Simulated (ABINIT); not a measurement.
Planning a run of ABINIT 10.8.3 on AlAs (F-43m). The input:

```
acell 3*1.0 Angstrom
rprim 
  -0.000000000000 2.830400000000 2.830400000000
  2.830400000000 0.000000000000 2.830400000000
  2.830400000000 2.830400000000 0.000000000000
ntypat 2
znucl 13 33
natom 2
typat 1 2
xred 
  0.000000000000 0.000000000000 0.000000000000
  0.250000000000 0.250000000000 0.250000000000
pp_dirpath "pseudos"
pseudos "Al.upf, As.upf"
ecut 34
ngkpt 4 4 4
nshiftk 1
shiftk 0 0 0
kptopt 1
chksymbreak 0
istwfk *1
occopt 1
irdwfk 1
optdriver 4
nband 39
gwcalctyp 10
ecutsigx 34
symsigma 1
nkptgw 8
kptgw 
  0.0000000000 0.0000000000 0.0000000000
  0.2500000000 0.0000000000 0.0000000000
  0.5000000000 0.0000000000 0.0000000000
  0.2500000000 0.2500000000 0.0000000000
  0.5000000000 0.2500000000 0.0000000000
  -0.2500000000 0.2500000000 0.0000000000
  0.5000000000 0.5000000000 0.0000000000
  -0.2500000000 0.5000000000 0.2500000000
bdgw 
  1 13
  1 13
  1 13
  1 13
  1 13
  1 13
  1 13
  1 13
ecuteps 3.9
irdscr 1
ppmodel 1
irdqps 1
indata_prefix "in"
outdata_prefix "out"
tmpdata_prefix "tmp"
```

```sh
OMP_NUM_THREADS=1 mpirun -n 4 abinit run.abi > log
```

**Question.** How long will it take on 4 MPI ranks of Intel Xeon Platinum 8375C at 2.90GHz (Ice Lake), shared host, and how much memory?

It took 27 s; on shared hardware allow 14 s to 54 s. Peak host memory was 0.9 GiB.

[Paths, hosts, dates, memory and timing lines, banners, echoed tables and standing remarks are left out of the program output.]

[Logs are printed without paths, hosts, clocks, repeated set-up lines and the standing remarks that a program may print on its own settings, such as how far it seeks lower states.]

[Runs of the session that timed out or met a known fault of the program may be left out.]

[Hosts, paths, dates, database ids (printed as entryN), source tags and the programs' standing remarks are cut or masked in the printed files.]

[G0W0 gaps are taken among the corrected bands and points alone; a level outside them can change the order at an edge.]

[Where the unnamed code stands beside ABINIT at settings called matched, ABINIT's density can come from a denser mesh and the files from another edition; pairs whose starting gaps differed by over 0.03 eV were left out, so agreement reads better than it is.]
